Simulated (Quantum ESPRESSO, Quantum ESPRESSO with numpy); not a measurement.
# Band extrema and thermoelectric coefficients of NaHO, part 2 of 2

Wanted: the gap, valleys, effective masses and constant-relaxation-time transport of NaHO.

Quantum ESPRESSO 7.5; DFT PBEsol, scalar-relativistic, plane waves, GBRV ultrasoft pseudopotentials.

So far. Step 6 (Bands along a path): The path shows a direct gap of 3.36 eV (valence top at Γ, conduction bottom at Γ). Step 7 (Curvature at the band edges): The refined gap is 3.357 eV, within a few meV of the value on the ground-state mesh.

### Step 8. Transport from the interpolated bands (continued)

Rigid bands, constant relaxation time; rows that the mesh does not resolve are left out; y agrees with x. Transport, by row, the first 40 of 46 rows:

| T (K) | doping (cm^-3, + holes) | mu - E_VBM (eV) | S x (uV/K) | S z (uV/K) | sigma/tau x (1/(Ω m s)) | sigma/tau z (1/(Ω m s)) | kappa_e/tau x (W/(m K s)) | kappa_e/tau z (W/(m K s)) | S² sigma/tau x (W/(m K² s)) | S² sigma/tau z (W/(m K² s)) | R_H, B along z (cm³/C) | Lorenz number (1e-8 V²/K²) | conductivity mass (m_e) | minority/majority carriers | mean S with tau ~ 1/DOS (uV/K) |
| --- | --- | --- | --- | --- | --- | --- | --- | --- | --- | --- | --- | --- | --- | --- | --- |
| 300 | -1.00e21 | 4.083 | -11 | -13.4 | 4.98e19 | 4.86e19 | 3.58e14 | 3.42e14 | 6.00e9 | 8.79e9 | -0.0062 | 2.38 | 0.57 | 1.50e-69 | -5.8 |
| 300 | -3.00e20 | 3.707 | -30.9 | -34 | 1.73e19 | 1.59e19 | 1.27e14 | 1.14e14 | 1.65e10 | 1.84e10 | -0.0209 | 2.43 | 0.502 | 9.80e-63 | -12.6 |
| 300 | -1.00e19 | 3.378 | -196.3 | -196.9 | 6.61e17 | 5.82e17 | 3.86e12 | 3.42e12 | 2.54e10 | 2.26e10 | -0.626 | 1.95 | 0.444 | 1.00e-55 | -161 |
| 300 | -3.00e18 | 3.338 | -292.7 | -293.6 | 1.99e17 | 1.75e17 | 1.12e12 | 9.91e11 | 1.71e10 | 1.51e10 | -2.09 | 1.88 | 0.442 | 1.60e-54 | -251.3 |
| 300 | -1.00e18 | 3.307 | -385.1 | -386.1 | 6.66e16 | 5.84e16 | 3.71e11 | 3.27e11 | 9.87e9 | 8.71e9 | -6.26 | 1.86 | 0.441 | 1.50e-53 | -341.9 |
| 300 | -1.00e17 | 3.247 | -582.5 | -583.5 | 6.66e15 | 5.84e15 | 3.70e10 | 3.25e10 | 2.26e9 | 1.99e9 | -62.6 | 1.85 | 0.441 | 1.60e-51 | -538.5 |
| 300 | 1.00e17 | 0.2232 | 962 | 961.3 | 1.12e15 | 7.05e14 | 6.07e9 | 4.13e9 | 1.04e9 | 6.52e8 | 80.6 | 1.84 | 2.86 | 1.60e-51 | 906.1 |
| 300 | 1.00e18 | 0.1637 | 763.6 | 762.9 | 1.12e16 | 7.05e15 | 6.07e10 | 4.13e10 | 6.55e9 | 4.10e9 | 8.06 | 1.84 | 2.86 | 1.60e-53 | 707.7 |
| 300 | 3.00e18 | 0.1352 | 669 | 668.3 | 3.37e16 | 2.12e16 | 1.82e11 | 1.24e11 | 1.51e10 | 9.45e9 | 2.68 | 1.84 | 2.86 | 1.80e-54 | 613.1 |
| 300 | 1.00e19 | 0.104 | 565.3 | 564.7 | 1.12e17 | 7.05e16 | 6.07e11 | 4.13e11 | 3.59e10 | 2.25e10 | 0.805 | 1.84 | 2.87 | 1.60e-55 | 509.5 |
| 300 | 3.00e19 | 0.0753 | 470.9 | 470.5 | 3.37e17 | 2.11e17 | 1.82e12 | 1.24e12 | 7.46e10 | 4.67e10 | 0.268 | 1.84 | 2.87 | 1.80e-56 | 415.2 |
| 300 | 1.00e20 | 0.0431 | 368.1 | 368.3 | 1.12e18 | 7.00e17 | 6.11e12 | 4.13e12 | 1.52e11 | 9.50e10 | 0.0798 | 1.85 | 2.88 | 1.50e-57 | 312.9 |
| 300 | 3.00e20 | 0.0119 | 276.2 | 278 | 3.34e18 | 2.08e18 | 1.85e13 | 1.24e13 | 2.55e11 | 1.61e11 | 0.0261 | 1.88 | 2.9 | 1.50e-58 | 222.2 |
| 300 | 1.00e21 | -0.0289 | 182.4 | 187.1 | 1.08e19 | 6.74e18 | 6.25e13 | 4.10e13 | 3.60e11 | 2.36e11 | 0.00748 | 1.95 | 2.97 | 9.50e-60 | 132 |
| 600 | -1.00e21 | 4.079 | -28.6 | -30.7 | 4.93e19 | 4.78e19 | 7.09e14 | 6.89e14 | 4.03e10 | 4.50e10 | -0.00624 | 2.4 | 0.577 | 9.70e-35 | -12.2 |
| 600 | -3.00e20 | 3.701 | -59.6 | -61.8 | 1.72e19 | 1.58e19 | 2.36e14 | 2.18e14 | 6.14e10 | 6.04e10 | -0.0208 | 2.29 | 0.504 | 4.90e-31 | -30.8 |
| 600 | -1.00e20 | 3.517 | -111.8 | -113.5 | 6.16e18 | 5.52e18 | 7.76e13 | 7.04e13 | 7.70e10 | 7.12e10 | -0.0625 | 2.11 | 0.474 | 5.10e-29 | -73.7 |
| 600 | -3.00e19 | 3.401 | -193.6 | -195.1 | 1.91e18 | 1.70e18 | 2.22e13 | 2.00e13 | 7.14e10 | 6.45e10 | -0.209 | 1.95 | 0.461 | 1.60e-27 | -152.6 |
| 600 | -1.00e19 | 3.328 | -280.9 | -282.3 | 6.42e17 | 5.69e17 | 7.22e12 | 6.49e12 | 5.06e10 | 4.54e10 | -0.626 | 1.88 | 0.456 | 2.00e-26 | -237.9 |
| 600 | -3.00e18 | 3.26 | -381.9 | -383.3 | 1.93e17 | 1.71e17 | 2.14e12 | 1.93e12 | 2.82e10 | 2.52e10 | -2.09 | 1.86 | 0.455 | 2.50e-25 | -337.7 |
| 600 | -1.00e18 | 3.201 | -475.7 | -477.2 | 6.45e16 | 5.71e16 | 7.13e11 | 6.40e11 | 1.46e10 | 1.30e10 | -6.26 | 1.85 | 0.454 | 2.30e-24 | -431.2 |
| 600 | -1.00e17 | 3.081 | -673.8 | -675.2 | 6.45e15 | 5.71e15 | 7.12e10 | 6.39e10 | 2.93e9 | 2.60e9 | -62.6 | 1.85 | 0.454 | 2.30e-22 | -629 |
| 600 | 1.00e17 | 0.5058 | 1049 | 1056 | 9.88e14 | 6.40e14 | 9.02e9 | 6.28e9 | 1.09e9 | 7.13e8 | 72.2 | 1.55 | 3.23 | 2.30e-22 | 1002 |
| 600 | 1.00e18 | 0.3867 | 850.3 | 857.2 | 9.88e15 | 6.40e15 | 9.02e10 | 6.28e10 | 7.14e9 | 4.70e9 | 7.22 | 1.55 | 3.23 | 2.30e-24 | 804 |
| 600 | 3.00e18 | 0.3299 | 755.6 | 762.6 | 2.96e16 | 1.92e16 | 2.70e11 | 1.88e11 | 1.69e10 | 1.12e10 | 2.41 | 1.55 | 3.23 | 2.60e-25 | 709.4 |
| 600 | 1.00e19 | 0.2676 | 651.9 | 658.9 | 9.88e16 | 6.40e16 | 9.02e11 | 6.28e11 | 4.20e10 | 2.78e10 | 0.722 | 1.55 | 3.23 | 2.30e-26 | 605.7 |
| 600 | 3.00e19 | 0.2106 | 557.3 | 564.3 | 2.96e17 | 1.92e17 | 2.70e12 | 1.88e12 | 9.20e10 | 6.11e10 | 0.24 | 1.55 | 3.23 | 2.60e-27 | 511.2 |
| 600 | 1.00e20 | 0.1477 | 453.8 | 460.9 | 9.85e17 | 6.38e17 | 9.01e12 | 6.27e12 | 2.03e11 | 1.36e11 | 0.072 | 1.55 | 3.24 | 2.30e-28 | 408.1 |
| 600 | 3.00e20 | 0.0891 | 360 | 367.2 | 2.94e18 | 1.91e18 | 2.70e13 | 1.88e13 | 3.81e11 | 2.57e11 | 0.0238 | 1.56 | 3.25 | 2.50e-29 | 315.2 |
| 600 | 1.00e21 | 0.0205 | 259 | 266.5 | 9.64e18 | 6.29e18 | 8.95e13 | 6.22e13 | 6.47e11 | 4.47e11 | 0.00702 | 1.57 | 3.31 | 2.00e-30 | 217.4 |
| 900 | -1.00e21 | 4.073 | -42.8 | -46 | 4.90e19 | 4.76e19 | 1.03e15 | 1.01e15 | 8.99e10 | 1.01e11 | -0.00625 | 2.35 | 0.581 | 5.30e-23 | -19.5 |
| 900 | -3.00e20 | 3.689 | -86.8 | -89.9 | 1.70e19 | 1.57e19 | 3.32e14 | 3.10e14 | 1.28e11 | 1.27e11 | -0.0209 | 2.18 | 0.51 | 2.50e-20 | -50.6 |
| 900 | -1.00e20 | 3.494 | -152 | -154.7 | 6.03e18 | 5.44e18 | 1.08e14 | 9.95e13 | 1.39e11 | 1.30e11 | -0.0626 | 2 | 0.483 | 9.20e-19 | -107.2 |
| 900 | -3.00e19 | 3.357 | -242.5 | -244.9 | 1.86e18 | 1.66e18 | 3.15e13 | 2.88e13 | 1.09e11 | 9.97e10 | -0.209 | 1.9 | 0.472 | 1.80e-17 | -195 |
| 900 | -1.00e19 | 3.258 | -333 | -335.3 | 6.23e17 | 5.57e17 | 1.04e13 | 9.47e12 | 6.91e10 | 6.27e10 | -0.627 | 1.86 | 0.469 | 1.90e-16 | -284.5 |
| 900 | -3.00e18 | 3.16 | -435.2 | -437.5 | 1.88e17 | 1.68e17 | 3.09e12 | 2.83e12 | 3.55e10 | 3.21e10 | -2.09 | 1.84 | 0.467 | 2.30e-15 | -386.3 |
| 900 | -1.00e18 | 3.074 | -529.4 | -531.7 | 6.26e16 | 5.59e16 | 1.03e12 | 9.41e11 | 1.75e10 | 1.58e10 | -6.27 | 1.84 | 0.467 | 2.10e-14 | -480.4 |
| 900 | -1.00e17 | 2.894 | -727.6 | -729.9 | 6.26e15 | 5.59e15 | 1.03e11 | 9.40e10 | 3.31e9 | 2.98e9 | -62.7 | 1.84 | 0.467 | 2.10e-12 | -678.6 |
| 900 | 1.00e17 | 0.809 | 1090 | 1100 | 8.79e14 | 5.91e14 | 1.04e10 | 7.64e9 | 1.04e9 | 7.15e8 | 71.3 | 1.35 | 3.6 | 2.10e-12 | 1055 |
| 900 | 1.00e18 | 0.6304 | 892.1 | 901.3 | 8.79e15 | 5.91e15 | 1.04e11 | 7.64e10 | 6.99e9 | 4.80e9 | 7.13 | 1.35 | 3.6 | 2.10e-14 | 856.7 |

Mean of the diagonal. Table of Seebeck coefficient by p-type doping:

| p-type doping (cm^-3) | 300 K (μV/K) | 600 K (μV/K) | 900 K (μV/K) |
| --- | --- | --- | --- |
| 1.0e17 | 962 | 1051 | 1094 |
| 1.0e18 | 763 | 853 | 895 |
| 3.0e18 | 669 | 758 | 800 |
| 1.0e19 | 565 | 654 | 697 |
| 3.0e19 | 471 | 560 | 602 |
| 1.0e20 | 368 | 456 | 498 |
| 3.0e20 | 277 | 362 | 404 |
| 1.0e21 | 184 | 262 | 301 |

Table of density of states by energy, zero at the valence-band maximum; read off at these points:

| energy (eV) | density of states (states/eV/cell) |
| --- | --- |
| -1.4 | 2.09 |
| -1.2 | 2.34 |
| -1.0 | 2.37 |
| -0.8 | 3.16 |
| -0.6 | 4.21 |
| -0.4 | 3.13 |
| -0.2 | 2.53 |
| 0.0 | 0.290 |
| 0.2 | 0 |
| 0.4 | 0 |
| 0.6 | 0 |
| 0.8 | 0 |
| 1.0 | 0 |
| 1.2 | 0 |
| 1.4 | 0 |
| 1.6 | 0 |
| 1.8 | 0 |
| 2.0 | 0 |
| 2.2 | 0 |
| 2.4 | 0 |
| 2.6 | 0 |
| 2.8 | 0 |
| 3.0 | 0 |
| 3.2 | 0 |
| 3.4 | 0.0120 |
| 3.6 | 0.0295 |
| 3.8 | 0.0500 |
| 4.0 | 0.0615 |
| 4.2 | 0.0810 |
| 4.4 | 0.100 |
| 4.6 | 0.113 |
| 4.8 | 0.134 |

Settings: bands on 12×12×12 points, 1105 star functions (5 a point), sums on 63×63×63; no shift of the gap.

The thermal density-of-states mass of electrons, 0.43 mₑ, agrees with 0.43 mₑ from the curvature and the valley count.

### Step 9. What came out

```json
{
 "gap": "3.357 eV, direct",
 "valence-band maximum": "Γ",
 "conduction-band minimum": "Γ",
 "electron masses (mₑ)": "0.407, 0.407, 0.476",
 "hole masses along [100], from the top branch down (mₑ)": "5.79, 0.558",
 "hole masses along [001], from the top branch down (mₑ)": "3.71, 3.71",
 "Seebeck coefficient at 300 K, n-type 1e19 cm⁻³ (x, y, z)": "-196, -196, -197 µV/K",
 "Seebeck coefficient at 300 K, p-type 1e19 cm⁻³ (x, y, z)": "565, 565, 565 µV/K"
}
```

**Reading.** NaHO has a direct gap of 3.36 eV at this level, from Γ to Γ, with conductivity masses of 0.43 mₑ (from the curvature) for electrons and 2.9 mₑ (thermal average) for holes. The valence top is 2-fold degenerate, so holes have several branches whose masses depend on direction. Between 1e17 and 1e18 cm⁻³ the Seebeck coefficient of holes falls by 198 µV/K, the (k/e) ln 10 = 198 µV/K a decade of a non-degenerate gas. Semilocal functionals usually give gaps that are too small, and light masses that are too light along with them. An elastic constant combination is negative: this structure is mechanically unstable.

Wall times in the study that this comes from, which may hold more runs than are used here (Quantum ESPRESSO's pw.x, PBEsol, NaHO, 3 atoms, cutoff 45 Ry), all on 4 MPI ranks of Arm Neoverse V2, shared host:

| run | k-mesh | dense mesh | runs | wall time |
| --- | --- | --- | --- | --- |
| SCF | 6×6×6 | – | 1 | 2.2 s |
| cell relaxation | 9×9×9 | – | 1 | 64 s |
| SCF | 9×9×9 | – | 1 | 4.6 s |
| states at fixed density | 12×12×12 | 12×12×12 | 1 | 6.5 s |
| bands at fixed density | – | – | 2 | 2.7 to 3.5 s each |

Each time is that of one step. Some steps read the files of earlier runs, which need not all be listed here.

[Launcher and loader lines and one remark on files are left out of these logs.]

[Logs are printed without paths, hosts, clocks, repeated set-up lines and the standing remarks that a program may print on its own settings, such as how far it seeks lower states.]

[Hosts, paths, dates, database ids (printed as entryN), source tags and the programs' standing remarks are cut or masked in the printed files.]
